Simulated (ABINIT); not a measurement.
# Sr2GaSbO6 (I4/m): G0W0 with and without spin-orbit coupling, part 2 of 2

Aim: spinor G0W0 for Sr2GaSbO6 (I4/m) beside the scalar-relativistic result.

ABINIT 10.8.3; PBEsol and many-body steps on it, plane waves. Known limits of the many-body steps: not at the basis limit; screening head approximate; no spin-orbit coupling in some runs; coarse k mesh.

So far. Step 4 (Scalar-relativistic): The gap on the mesh goes from 1.24 eV to 2.62 eV, a correction of +1.37 eV. Step 5 (Empty states on the mesh, 2×2×2 mesh, 246 bands): On this mesh the gap is 1.245 eV.

### 7. With spin-orbit coupling

This step: G0W0 on PBEsol with spin-orbit coupling, plane waves, norm-conserving pseudopotentials.

Input file run.abi:

```
acell 3*1.0 Angstrom
rprim 
  -2.797294000000 2.797294000000 4.052986000000
  2.797294000000 -2.797294000000 4.052986000000
  2.797294000000 2.797294000000 -4.052986000000
ntypat 4
znucl 38 31 51 8
natom 10
typat 1 1 2 3 4 4 4 4 4 4
xred 
  0.750000000000 0.250000000000 0.500000000000
  0.250000000000 0.750000000000 0.500000000000
  0.000000000000 0.000000000000 0.000000000000
  0.500000000000 0.500000000000 0.000000000000
  0.791948000000 0.708613000000 0.500561000000
  0.291387000000 0.791948000000 0.083333333333
  0.708613000000 0.208052000000 0.916666666667
  0.208052000000 0.291387000000 0.499439000000
  0.747908000000 0.747908000000 0.000000000000
  0.252092000000 0.252092000000 0.000000000000
pp_dirpath "pseudos"
pseudos "Sr.upf, Ga.upf, Sb.upf, O.upf"
ecut 45
nspinor 2
ngkpt 2 2 2
nshiftk 1
shiftk 0 0 0
kptopt 1
chksymbreak 0
istwfk *1
occopt 1
irdwfk 1
optdriver 4
nband 224
gwcalctyp 0
ecutsigx 45
symsigma 0
nkptgw 1
kptgw 
  0.0000000000 0.0000000000 0.0000000000
bdgw 
  97 104
ecuteps 3.6
irdscr 1
ppmodel 1
indata_prefix "in"
outdata_prefix "out"
tmpdata_prefix "tmp"
```

Run with:

```bash
OMP_NUM_THREADS=1 mpirun -n 16 abinit run.abi > log
```

Numbers of over 12 decimals in the logs are rounded to 6 here.

Output:

```text
.Version 10.8.3 of ABINIT. v10.8.2 released Aug 2026.

 Symmetries : space group I4/m (# 87); Bravais tI (body-center tetrag.)
[... echo of the input left out ...]
== DATASET  1 ==================================================================
-   mpi_nproc: 16, omp_nthreads: 1 (-1 if OMP is not activated)

--- !DatasetInfo
iteration_state: {dtset: 1, }
dimensions: {natom: 10, nkpt: 4, mband: 224, nsppol: 1, nspinor: 2, nspden: 1, mpw: 12386, }
cutoff_energies: {ecut:  45.0, pawecutdg:  -1.0, }
electrons: {nelect:   1.00000000E+02, charge:   0.00000000E+00, occopt:   1.00000000E+00, tsmear:   1.00000000E-02, }

 SIGMA: Calculation of the GW corrections

 Based on a program developped by R.W. Godby, V. Olevano, G. Onida, and L. Reining.
 Incorporated in ABINIT by V. Olevano, G.-M. Rignanese, and M. Torrent.
.Using double precision arithmetic ; gwpc =  8

[... cell and pseudopotentials left out ...]
--------------------------------------------------------------------------------

 ==== K-mesh for the wavefunctions ====
 Number of points in the irreducible wedge :     4
[... list of points left out ...]
 Together with  8 symmetry operations and time-reversal symmetry
 yields     8 points in the full Brillouin Zone.

 ==== Q-mesh for screening function ====
 Number of points in the irreducible wedge :     4
[... list of points left out ...]
 Together with  8 symmetry operations and time-reversal symmetry
 yields     8 points in the full Brillouin Zone.

 vcoul_init : cutoff-mode = AUXILIARY_FUNCTION
 q-points for optical limit:   1
     1)      0.000010    0.000020    0.000030
 setmesh: FFT mesh size selected  =   120x  120x  120
          total number of points  =      1728000

 Number of electrons calculated from density =  100.0000; Expected =  100.0000
[...]
number of symmetry operations                       8
 number of k-points in BZ                            8
 number of q-points in BZ                            8
 number of frequencies for dSigma/dE                 9
 frequency step for dSigma/dE [eV]                0.25
 number of omega for Sigma on real axis              0
 max omega for Sigma on real axis  [eV]           0.00
 zcut for avoiding poles [eV]                     0.10

 EPSILON^-1 parameters (SCR file):
 dimension of the eps^-1 matrix on file            283
 dimension of the eps^-1 matrix used               283
 number of plane-waves for wavefunctions         12327
 number of bands                                   224
 number of q-points in IBZ                           4
 number of frequencies                               2
 number of real frequencies                          1
 number of imag frequencies                          1

 matrix elements of self-energy operator (all in [eV])

 Perturbative Calculation

--- !SelfEnergy_ee
iteration_state: {dtset: 1, }
kpoint     : [   0.000,    0.000,    0.000, ]
spin       : 1
KS_gap     :    1.245
QP_gap     :    2.619
Delta_QP_KS:    1.374
data: !SigmaeeData |
     Band     E0 <VxcDFT>   SigX SigC(E0)      Z dSigC/dE  Sig(E)    E-E0       E
       97   6.464 -19.747 -24.840   5.407   0.786  -0.272 -19.500   0.247   6.711
       98   6.464 -19.747 -24.840   5.407   0.786  -0.272 -19.500   0.247   6.711
       99   6.477 -19.742 -24.829   5.401   0.786  -0.272 -19.495   0.247   6.724
[...]
103  11.951 -10.593  -5.299  -3.358   0.863  -0.159  -8.922   1.670  13.622
      104  11.951 -10.593  -5.299  -3.358   0.863  -0.159  -8.922   1.670  13.622

== END DATASET(S) ==============================================================
================================================================================

 -outvars: echo values of variables after computation  --------
           etotal      0.0000000000E+00
            nband         224
             nkpt           4
          spgroup          87
 [... the other variables as echoed above ...]

 Calculation completed.
```

It took 2.7 min on 16 MPI ranks of Arm Neoverse N1, shared host; peak memory 38 GiB; 43 min of CPU time.

Numbers from this step:

| Quantity | Value |
| --- | --- |
| G0W0 gap on the points computed | 2.619 eV |
| starting gap on the mesh | 1.245 eV |
| k of the valence top | 0, 0, 0 |
| k of the conduction bottom | 0, 0, 0 |
| Z at the valence top | 0.786 |
| Z at the conduction bottom | 0.822 |
| least direct G0W0 gap on the computed points | 2.619 eV |

Against G0W0 in ABINIT (2×2×2 mesh, 112 bands, screening to 98 eV, Godby-Needs plasmon pole), the gap moves by +0.003 eV.

### 8. Side by side

Times are wall times on 16 MPI ranks of Arm Neoverse N1, shared host, good to a factor of about two. A run's time includes the screening step that it read.

| run | mesh | bands | screening cutoff (eV) | DFT gap (eV) | gap on the mesh (eV) | direct (eV) | ε∞ used | time |
| --- | --- | --- | --- | --- | --- | --- | --- | --- |
| scalar-relativistic | 2×2×2 | 112 | 98 | 1.244 | 2.616 | 2.616 | 9.57 | 50 s |
| with spin-orbit coupling | 2×2×2 | 224 | 98 | 1.245 | 2.619 | 2.619 | 9.55 | 7.3 min |

### 9. Results

```json
{"scalar-relativistic": "2.616 eV", "with spin-orbit coupling": "2.619 eV", "known limits": "not at the basis limit; screening head approximate; no spin-orbit coupling in some runs; coarse k mesh"}
```

With spin-orbit coupling: +0.003 eV against scalar-relativistic. Bands and cutoff are finite, so the gap is not at the basis limit. The miss can reach some tenths of an eV and take either sign; the mesh is an error of its own. In the G0W0 runs levels were corrected at 1 k point alone, so a gap called «on the mesh» is the least over those, and an edge elsewhere would be missed. The 2×2×2 mesh is coarse for this cell, which bears on the long-range parts of exchange and screening. The long-wavelength limit of the screening leaves out the non-local commutator, which shifts ε∞.

[Paths, hosts, dates, memory and timing lines, banners, echoed tables and standing remarks are left out of the program output.]

[Logs are printed without paths, hosts, clocks, repeated set-up lines and the standing remarks that a program may print on its own settings, such as how far it seeks lower states.]

[Runs of the session that timed out or met a known fault of the program may be left out.]

[Hosts, paths, dates, database ids (printed as entryN), source tags and the programs' standing remarks are cut or masked in the printed files.]

[G0W0 gaps are taken among the corrected bands and points alone; a level outside them can change the order at an edge.]

[Where the unnamed code stands beside ABINIT at settings called matched, ABINIT's density can come from a denser mesh and the files from another edition; pairs whose starting gaps differed by over 0.03 eV were left out, so agreement reads better than it is.]
